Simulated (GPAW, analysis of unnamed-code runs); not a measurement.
## A hop of Be in Be2C (Fm-3m), charge 0 (GPAW)

How high is the barrier when Be changes place in Be2C (Fm-3m)? The case: V_Be hop (2.2 Å), charge 0, in a cell of 48 host atoms with 1 Be taken out.

Method: GPAW plane-wave PAW DFT, PBE; nudged elastic band between two relaxed defect structures, in GPAW 26.7.0.

**1. Set-up**

The cell holds 47 atoms: 31 Be and 16 C. Its edges and angles: a = 7.531 Å, b = 7.531 Å, c = 7.531 Å, α = 109.5°, β = 109.5°, γ = 109.5°. It derives from Be2C (space group Fm-3m). Nearest the centre at fractional (0.250, 0.625, 0.625): Be23 at 1.11 Å, C43 at 1.51 Å, C34 at 1.54 Å, Be3 at 2.41 Å, Be18 at 2.41 Å, Be26 at 2.41 Å, Be4 at 2.43 Å, Be17 at 2.44 Å.

The cell's shortest repeat is 7.5 Å.

**2. Relaxation of the start point, charge 0**

A barrier is counted from a minimum, so both ends are relaxed first. Small random displacements break the symmetry of the ideal sites, so that the defect can distort if it gains by it.

Contents of run.py:

```python
import numpy as np
from ase.io import read, write
from ase.parallel import parprint, world
from gpaw import GPAW, PW
from ase.optimize import BFGS

atoms = read('POSCAR')
calc = GPAW(mode=PW(520),
            xc='PBE',
            kpts={'size': (1, 1, 1), 'gamma': True},
            occupations={'name': 'fermi-dirac', 'width': 0.001},
            nbands=71,
            convergence={'density': 1e-05, 'forces': 0.001},
            maxiter=150,
            symmetry='off',
            txt='gpaw.txt')
atoms.calc = calc
opt = BFGS(atoms, trajectory='relax.traj', logfile='-')
done = opt.run(fmax=0.02, steps=80)
parprint('Converged:', done)
energy = atoms.get_potential_energy()
forces = atoms.get_forces()
parprint(f'Energy: {energy:.6f} eV, largest force {np.linalg.norm(forces, axis=1).max():.4f} eV/A')
calc.write('gs.gpw')
write('final.xyz', atoms)
for s in range(calc.get_number_of_spins()):
    parprint('Levels (eV), spin', s, calc.get_eigenvalues(kpt=0, spin=s)[-16:].round(3))
```

Contents of POSCAR:

```
Be C 
 1.0000000000000000
    -4.3478587242485922    4.3478587242485887    4.3478587242485762
     4.3478587242485851   -4.3478587242486029    4.3478587242485762
     4.3478587242485940    4.3478587242486135   -4.3478587242485762
 Be  C  
  31  16
Direct
 -0.0015162386720558 -0.0034317864830079  0.2455252566601570
  0.0048656593592646  0.2523407975239196  0.0021208436112789
  0.0037813223825088  0.5037328046852099  0.7506823330920662
  0.0026116902964132  0.7513825889274706  0.4979673156063595
  0.2486181439826630  0.0008596242306571 -0.0037039028662622
  0.2500466237009489  0.2539719833639102  0.7499222321938263
  0.2463057931925951  0.7501557117441925  0.2470299476877741
  0.5016301899109393  0.0028360221767564  0.7547241237820698
  0.5001922767784998  0.2533709989189953  0.4986753818199027
  0.5036476727554690  0.4990261704811018  0.2506859989844462
  0.4997702136789061  0.7505362284021341  0.0040337762655082
  0.7529663487914560  0.0041416260344500  0.5042984449471499
  0.7540560088469229  0.2519507125158784  0.2542151514042684
  0.7478726168289959  0.4965697911119381  0.0009536150877123
  0.7478153020667315  0.7506586325805066  0.7526476619309712
  0.0018044481751358 -0.0026776417380180  0.7512280046873030
  0.0029708759417042  0.2482767033434178  0.5013289379598391
  0.0048567769169210  0.5022532144124779  0.2527119951951433
  0.0013626060895881  0.7466417909615554 -0.0003082971112624
  0.2467509711686753 -0.0019739589942137  0.4953054027646684
  0.2520680334095420  0.2535377860446548  0.2545973909738985
  0.2495334471397625  0.5028664594313548 -0.0018803073798889
  0.2474222438646151  0.7508032506226398  0.7521560804414624
  0.5020529062400562  0.0024599267970824  0.2548559360746527
  0.5029234993008227  0.2488828093798290 -0.0014618550882742
  0.5007275661766273  0.5037408538933758  0.7491701133323503
  0.5044839629656819  0.7519795319277863  0.5037051706278380
  0.7464558567227109 -0.0040357965414414 -0.0008117914824204
  0.7508006637922434  0.2469408790359159  0.7470553026473871
  0.7515638232402869  0.5047071165222634  0.5028279308776834
  0.7460460353785634  0.7471390908023350  0.2455483081694397
  0.0027425391612935  0.0017283231476610  0.0047678005753748
 -0.0002114880614783  0.2518710592687287  0.7470366030065310
  0.0002075120937452  0.4969174441989440  0.4964308024584396
  0.0033570895026877  0.7538720635149665  0.2503899443192033
  0.2499537035162795 -0.0029720212767136  0.7461410557640840
  0.2453346884915108  0.2476404609344046  0.4964926079983957
  0.2484197935431856  0.4953248047080799  0.2470270461393848
  0.2512519584627921  0.7472822035844230  0.0017218868180619
  0.4977293154320349  0.0012896359221066  0.5023572517555245
  0.5000367208304707  0.2542117336226132  0.2509279877677289
  0.5012649104270845  0.5039292843816155 -0.0005361310970535
  0.4962628773441299  0.7507991975035546  0.7485381239739727
  0.7468192721551428  0.0010217699581710  0.2510296243860641
  0.7506918159608506  0.2542485705172488  0.0002282672748870
  0.7513749093314638  0.5008023980051012  0.7545464715767840
  0.7485431235606870  0.7474218458858264  0.4952766054084687
```

On the command line:

```sh
OMP_NUM_THREADS=1 mpirun -n 8 gpaw python run.py > stdout
```

The log of the run:

```text
[shortened: banners, details of potentials and solvers, and blank lines are left out]
Input parameters:
  mode=PW(ecut=520.0),
  convergence={'density': 1e-05, 'forces': 0.001},
  kpts=MonkhorstPack(size=(1, 1, 1), gamma=True),
  maxiter=150,
  nbands=71,
  occupations=Occupations(name='fermi-dirac', width=0.001),
  symmetry=Symmetry(point_group=False, time_reversal=False),
  xc=XC(name='PBE')
Atoms  # Å, Bohr magnetons
|    | symbol |         x |         y |         z |    initial magnetic moments |
|  0 |     Be |  1.059181 |  1.075838 | -1.089022 | ( 0.0000,  0.0000,  0.0000) |
|  1 |     Be |  1.085208 | -1.066766 |  1.109076 | ( 0.0000,  0.0000,  0.0000) |
|  2 |     Be |  5.437579 |  1.090142 | -1.057261 | ( 0.0000,  0.0000,  0.0000) |
|  3 |     Be |  5.420642 | -1.090459 |  1.113169 | ( 0.0000,  0.0000,  0.0000) |
|  4 |     Be | -1.093323 |  1.061115 |  1.100798 | ( 0.0000,  0.0000,  0.0000) |
|  5 |     Be |  3.277623 |  3.243489 | -1.069154 | ( 0.0000,  0.0000,  0.0000) |
|  6 |     Be |  3.264720 | -1.116617 |  3.258423 | ( 0.0000,  0.0000,  0.0000) |
|  7 |     Be |  1.112747 |  5.450120 | -1.088086 | ( 0.0000,  0.0000,  0.0000) |
[...]
Unit cell  # Å
| periodic |         x |         y |         z |  lengths |     angles |
|      yes | -4.347859 |  4.347859 |  4.347859 | 7.530712 | 109.471221 |
|      yes |  4.347859 | -4.347859 |  4.347859 | 7.530712 | 109.471221 |
|      yes |  4.347859 |  4.347859 | -4.347859 | 7.530712 | 109.471221 |
Number of symmetries: 1
|   | kind |            matrix            |
| 0 |  E   |  1, 0, 0,  0, 1, 0,  0, 0, 1 |
BZ-sampling:
  Number of BZ points: 1
  Number of IBZ points: 1
  Monkhorst-Pack size: [1, 1, 1]
  Monkhorst-Pack shift: [0, 0, 0]
K-points  # in reciprocal-cell coordinates
|   |                                coordinates |     weight |
| 0 | (  0.00000000,   0.00000000,   0.00000000) | 1.00000000 |
Plane wave coefficients: 4391
Cutoff: 520.0 eV
Spin-components: 1 (collinear spins)
Bands:           71
Projectors:      173
Spin-degeneracy: 2
Datatype:        float64
Density:
  Valence electrons: 126.0
  Components: 1
  Grid points: [40 40 40]
  Charge: 0.0  # |e|
Potential:
  Grid points: [40 40 40]
species:
  Be:
    valence: 2
    | kind |    occ | energy [eV] | rcut [Å] |
    |   2s |  2.000 |      -5.610 |    0.794 |
    |   2p |  0.000 |      -2.018 |    0.794 |
    |    s |        |      21.602 |    0.794 |
    Using partial waves for Be as LCAO basis
  C:
    valence: 4
    | kind |    occ | energy [eV] | rcut [Å] |
    |   2s |  2.000 |     -13.751 |    0.635 |
    |   2p |  2.000 |      -5.284 |    0.635 |
    |    s |        |      13.461 |    0.635 |
    |    p |        |      21.927 |    0.635 |
    |    d |        |       0.000 |    0.635 |
    Using partial waves for C as LCAO basis
Reference energy: -28785.784030  # eV
eigensolver:
  Converge bands: occupied
  niter=2
density mixing:
  MSR1-Mixer
  Pratt-step length: 0.05
  Old densities: 10
  SVD Regularization: 0.005
  Good broyden scale: 1.0
  Trust region scale: 1.0
  Backstep threshold: 4.0
  History deletion threshold: 6.0
  Fourier metric: weight=20.0, sigma=0.015
occupation numbers:
  Fermi-Dirac:
    width: 0.0010  # eV
poisson solver:
  ecut: 4160.0  # eV
xc functional:
Initialization done in: 1.236 s
convergence criteria:
maximum number of iterations: 150
SCF iterations
|iter     | |      energy | eigst |  dens |force |
|iter:   1| | -278.889772 | +0.04 |       |      |
|iter:   2| | -275.835172 | -1.80 | -0.69 |      |
|iter:   3| | -267.968651 | -0.56 | -0.74 |      |
|iter:   4| | -266.337700 | -0.92 | -1.17 |      |
|iter:   5| | -265.622742 | -1.69 | -1.39 |      |
|iter:   6| | -265.648632 | -2.46 | -1.67 |      |
|iter:   7| | -265.641338c| -2.77 | -1.64 |      |
|iter:   8| | -265.628485c| -3.20 | -1.78 |      |
|iter:   9| | -265.607063c| -3.73 | -1.81 |      |
[...]
|iter:  24| | -265.582111c| -7.31 | -2.72 |      |
|iter:  25| | -265.582121c| -7.44c| -3.71 |      |
|iter:  26| | -265.582113c| -7.56c| -3.79 |      |
|iter:  27| | -265.582113c| -8.21c| -4.16 |      |
|iter:  28| | -265.582112c| -8.72c| -4.57 |      |
|iter:  29| | -265.582112c| -9.32c| -4.85 |      |
|iter:  30| | -265.582112c| -9.85c| -4.77 |      |
|iter:  31| | -265.582112c|-10.44c| -5.56c|      |
|iter:  32| | -265.582112c| -9.90c| -5.59c|-3.51c|
Converged in 32 steps
SCF loop duration: 8.647 s (0.270 s/step)
Energy contributions relative to reference atoms: (reference = -28785.784030)
Energy contributions:
  Kinetic:         222.466196
  Coulomb:        -156.961104
  Zero:             -1.577766
  External:          0.000000
  Xc:             -329.507675
  Entropy:          -0.003529
  Spinorbit:         0.000000
  Free energy:    -265.583877
  Extrapolated:   -265.582112
dipole moment: (18.513153, -33.441430, -52.815587)  # |e|*Ang
Fermi level: 8.578
Eigenvalues  # (at kpt = [0.000, 0.000, 0.000])
| band index |      eig [eV] | occ [0-2] |
|          0 |        -6.582 |     2.000 |
[...]
Gap: 0.001 eV
Transition (v -> c):
  (s=0, k=0, n=62, [0.00, 0.00, 0.00]) -> (s=0, k=0, n=63, [0.00, 0.00, 0.00])
No difference between direct/indirect transitions
Forces  # eV/Ang
|        x |        y |        z |
|  0.74078 |  0.21731 |  0.44750 |  # Be   0
|  0.42157 |  0.19427 |  0.08407 |  # Be   1
| -0.49954 | -0.39494 |  0.02753 |  # Be   2
| -0.33553 |  0.27182 | -0.28608 |  # Be   3
|  0.31890 |  0.43123 | -0.04522 |  # Be   4
| -0.36125 | -0.15635 |  0.34741 |  # Be   5
| -0.19549 |  0.92160 | -0.22054 |  # Be   6
| -0.64081 | -0.10482 | -0.22517 |  # Be   7
[...]
Atoms  # Å, Bohr magnetons
|    | symbol |         x |         y |         z |    initial magnetic moments |
|  0 |     Be |  1.069763 |  1.078942 | -1.082630 | ( 0.0000,  0.0000,  0.0000) |
|  1 |     Be |  1.091230 | -1.063991 |  1.110277 | ( 0.0000,  0.0000,  0.0000) |
|  2 |     Be |  5.430443 |  1.084500 | -1.056868 | ( 0.0000,  0.0000,  0.0000) |
|  3 |     Be |  5.415848 | -1.086575 |  1.109082 | ( 0.0000,  0.0000,  0.0000) |
|  4 |     Be | -1.088767 |  1.067275 |  1.100152 | ( 0.0000,  0.0000,  0.0000) |
|  5 |     Be |  3.272462 |  3.241255 | -1.064191 | ( 0.0000,  0.0000,  0.0000) |
|  6 |     Be |  3.261927 | -1.103451 |  3.255272 | ( 0.0000,  0.0000,  0.0000) |
|  7 |     Be |  1.103593 |  5.448623 | -1.091303 | ( 0.0000,  0.0000,  0.0000) |
[...]
Unit cell  # Å
| periodic |         x |         y |         z |  lengths |     angles |
[...]
Gap: 0.180 eV
[...]
Forces  # eV/Ang
|        x |        y |        z |
[...]
SCF iterations
|iter     | |      energy | eigst |  dens |force |
[...]
Converged in 10 steps
[...]
Energy contributions relative to reference atoms: (reference = -28785.784030)
Energy contributions:
  Kinetic:         224.152093
  Coulomb:        -159.365565
  Zero:             -1.575667
  External:          0.000000
  Xc:             -330.391725
  Entropy:          -0.000000
[...]
Free energy:    -267.180865
  Extrapolated:   -267.180865
[...]
Fermi level: 8.462
[...]
| band index |      eig [eV] | occ [0-2] |
[...]
Gap: 0.165 eV
[...]
Forces  # eV/Ang
|        x |        y |        z |
[...]
SCF iterations
|iter     | |      energy | eigst |  dens |force |
[...]
Converged in 10 steps
[...]
Energy contributions relative to reference atoms: (reference = -28785.784030)
Energy contributions:
  Kinetic:         224.351334
  Coulomb:        -159.530120
  Zero:             -1.575475
  External:          0.000000
  Xc:             -330.437517
  Entropy:          -0.000000
[...]
Free energy:    -267.191779
  Extrapolated:   -267.191779
[...]
Fermi level: 8.462
[...]
| band index |      eig [eV] | occ [0-2] |
[...]
Gap: 0.166 eV
[...]
Forces  # eV/Ang
|        x |        y |        z |
[...]
SCF iterations
|iter     | |      energy | eigst |  dens |force |
[...]
Converged in 10 steps
[...]
Energy contributions relative to reference atoms: (reference = -28785.784030)
Energy contributions:
  Kinetic:         224.424030
  Coulomb:        -159.594904
  Zero:             -1.575033
  External:          0.000000
  Xc:             -330.453241
  Entropy:          -0.000000
[...]
Free energy:    -267.199148
  Extrapolated:   -267.199148
[...]
Fermi level: 8.462
[...]
| band index |      eig [eV] | occ [0-2] |
[...]
Gap: 0.177 eV
[...]
Forces  # eV/Ang
|        x |        y |        z |
[...]
SCF iterations
|iter     | |      energy | eigst |  dens |force |
[...]
Converged in 9 steps
[...]
Energy contributions relative to reference atoms: (reference = -28785.784030)
Energy contributions:
  Kinetic:         224.375725
  Coulomb:        -159.560271
  Zero:             -1.574632
  External:          0.000000
  Xc:             -330.443485
  Entropy:          -0.000000
[...]
Free energy:    -267.202663
  Extrapolated:   -267.202663
[...]
Fermi level: 8.462
[...]
| band index |      eig [eV] | occ [0-2] |
[...]
Gap: 0.188 eV
[...]
Forces  # eV/Ang
|        x |        y |        z |
[...]
SCF iterations
|iter     | |      energy | eigst |  dens |force |
[...]
Converged in 9 steps
[...]
Energy contributions relative to reference atoms: (reference = -28785.784030)
Energy contributions:
  Kinetic:         224.304860
  Coulomb:        -159.503951
  Zero:             -1.574468
  External:          0.000000
  Xc:             -330.430376
  Entropy:          -0.000000
[...]
Free energy:    -267.203936
  Extrapolated:   -267.203936
[...]
Fermi level: 8.462
[...]
| band index |      eig [eV] | occ [0-2] |
[...]
Gap: 0.191 eV
[...]
Forces  # eV/Ang
|        x |        y |        z |
[...]
SCF iterations
|iter     | |      energy | eigst |  dens |force |
[...]
Converged in 9 steps
[...]
Energy contributions relative to reference atoms: (reference = -28785.784030)
Energy contributions:
  Kinetic:         224.251818
  Coulomb:        -159.460049
  Zero:             -1.574416
  External:          0.000000
  Xc:             -330.422123
  Entropy:          -0.000000
[...]
Free energy:    -267.204770
  Extrapolated:   -267.204770
[...]
Fermi level: 8.462
[...]
| band index |      eig [eV] | occ [0-2] |
[...]
Gap: 0.192 eV
[...]
Forces  # eV/Ang
|        x |        y |        z |
[...]
SCF iterations
|iter     | |      energy | eigst |  dens |force |
[...]
Converged in 9 steps
[...]
Energy contributions relative to reference atoms: (reference = -28785.784030)
Energy contributions:
  Kinetic:         224.235520
  Coulomb:        -159.444376
  Zero:             -1.574441
  External:          0.000000
  Xc:             -330.422073
  Entropy:          -0.000000
[...]
Free energy:    -267.205371
  Extrapolated:   -267.205371
[...]
Fermi level: 8.462
[...]
| band index |      eig [eV] | occ [0-2] |
[...]
Gap: 0.191 eV
[...]
Forces  # eV/Ang
|        x |        y |        z |
[...]
SCF iterations
|iter     | |      energy | eigst |  dens |force |
[...]
Converged in 8 steps
[...]
Energy contributions relative to reference atoms: (reference = -28785.784030)
Energy contributions:
  Kinetic:         224.254755
  Coulomb:        -159.457380
  Zero:             -1.574507
  External:          0.000000
  Xc:             -330.428559
  Entropy:          -0.000000
[...]
Free energy:    -267.205691
  Extrapolated:   -267.205691
[...]
Fermi level: 8.462
[...]
| band index |      eig [eV] | occ [0-2] |
[...]
Gap: 0.190 eV
[...]
Forces  # eV/Ang
|        x |        y |        z |
[...]
SCF iterations
|iter     | |      energy | eigst |  dens |force |
|iter:   1| | -267.205873c| -5.27 |       |      |
|iter:   2| | -267.205864c| -7.05 | -3.66 |      |
|iter:   3| | -267.205836c| -6.43 | -3.72 |      |
|iter:   4| | -267.205832c| -7.18 | -4.07 |      |
|iter:   5| | -267.205832c| -7.50c| -4.51 |      |
|iter:   6| | -267.205832c| -7.92c| -4.89 |      |
|iter:   7| | -267.205832c| -8.59c| -5.30c|-1.71 |
|iter:   8| | -267.205832c| -9.16c| -5.72c|-3.46c|
Converged in 8 steps
SCF loop duration: 2.405 s (0.301 s/step)
Energy contributions relative to reference atoms: (reference = -28785.784030)
Energy contributions:
  Kinetic:         224.279607
  Coulomb:        -159.476067
  Zero:             -1.574563
  External:          0.000000
  Xc:             -330.434809
  Entropy:          -0.000000
  Spinorbit:         0.000000
  Free energy:    -267.205832
  Extrapolated:   -267.205832
dipole moment: (7.892109, -26.026270, -24.851259)  # |e|*Ang
Fermi level: 8.462
Eigenvalues  # (at kpt = [0.000, 0.000, 0.000])
| band index |      eig [eV] | occ [0-2] |
|          0 |        -6.504 |     2.000 |
[...]
Gap: 0.190 eV
Transition (v -> c):
  (s=0, k=0, n=62, [0.00, 0.00, 0.00]) -> (s=0, k=0, n=63, [0.00, 0.00, 0.00])
No difference between direct/indirect transitions
Forces  # eV/Ang
|        x |        y |        z |
|  0.00492 | -0.00306 |  0.00300 |  # Be   0
|  0.00747 |  0.00397 |  0.01085 |  # Be   1
| -0.00289 | -0.00562 |  0.00011 |  # Be   2
|  0.00269 |  0.00415 |  0.00381 |  # Be   3
| -0.00730 | -0.00652 | -0.00183 |  # Be   4
|  0.00223 | -0.00527 |  0.00485 |  # Be   5
|  0.00413 | -0.00158 |  0.00459 |  # Be   6
| -0.00284 |  0.00178 |  0.00408 |  # Be   7
```

Wall time 60 s (8 MPI ranks of Arm Neoverse V2, shared host); peak memory 1.9 GiB; 7.9 min of CPU time.

Relaxation path:

| step | energy less that of the first step (eV) |
| --- | --- |
| 0 | 0.0000 |
| 1 | -0.5588 |
| 2 | -1.3348 |
| 3 | -1.4191 |
| 4 | -1.5807 |
| 5 | -1.5988 |
| 6 | -1.6097 |
| 7 | -1.6170 |
| 8 | -1.6206 |
| 9 | -1.6218 |
| 10 | -1.6227 |
| 11 | -1.6233 |
| 12 | -1.6236 |
| 13 | -1.6237 |

The atoms that moved most (Å):

| atom | dx | dy | dz | length |
| --- | --- | --- | --- | --- |
| Be23 | -0.220 | 0.019 | 0.008 | 0.221 |
| Be27 | -0.017 | -0.014 | -0.208 | 0.209 |
| Be18 | -0.012 | 0.175 | -0.029 | 0.178 |
| C34 | 0.092 | -0.059 | -0.056 | 0.123 |
| Be17 | 0.004 | -0.014 | 0.120 | 0.120 |
| C43 | 0.050 | 0.083 | 0.071 | 0.120 |
| Be26 | -0.020 | -0.101 | -0.032 | 0.108 |
| C37 | -0.051 | 0.084 | -0.040 | 0.106 |

Neighbours of Be23 at the end:

| atom | distance (Å) |
| --- | --- |
| C43 | 1.820 |
| C34 | 1.820 |
| C39 | 1.972 |
| C36 | 2.005 |
| Be11 | 2.146 |
| Be3 | 2.146 |
| Be8 | 2.200 |
| Be4 | 2.201 |

Numbers from this step:

| Quantity | Value |
| --- | --- |
| highest filled level | 8.390 eV |
| lowest empty level | 8.581 eV |
| r.m.s. move of the farther half of the atoms | 0.02889 Å |
| largest move from the ideal geometry of this structure, a common shift of the far atoms taken out | 0.2080 Å |

The relaxation gained 1.624 eV and ended with a largest force component of 0.016 eV/Å.

[end of part 1 of 3]

[Logs are printed without paths, hosts, clocks, repeated set-up lines and the standing remarks that a program may print on its own settings, such as how far it seeks lower states.]

[Hosts, paths, dates, database ids (printed as entryN), source tags and the programs' standing remarks are cut or masked in the printed files.]
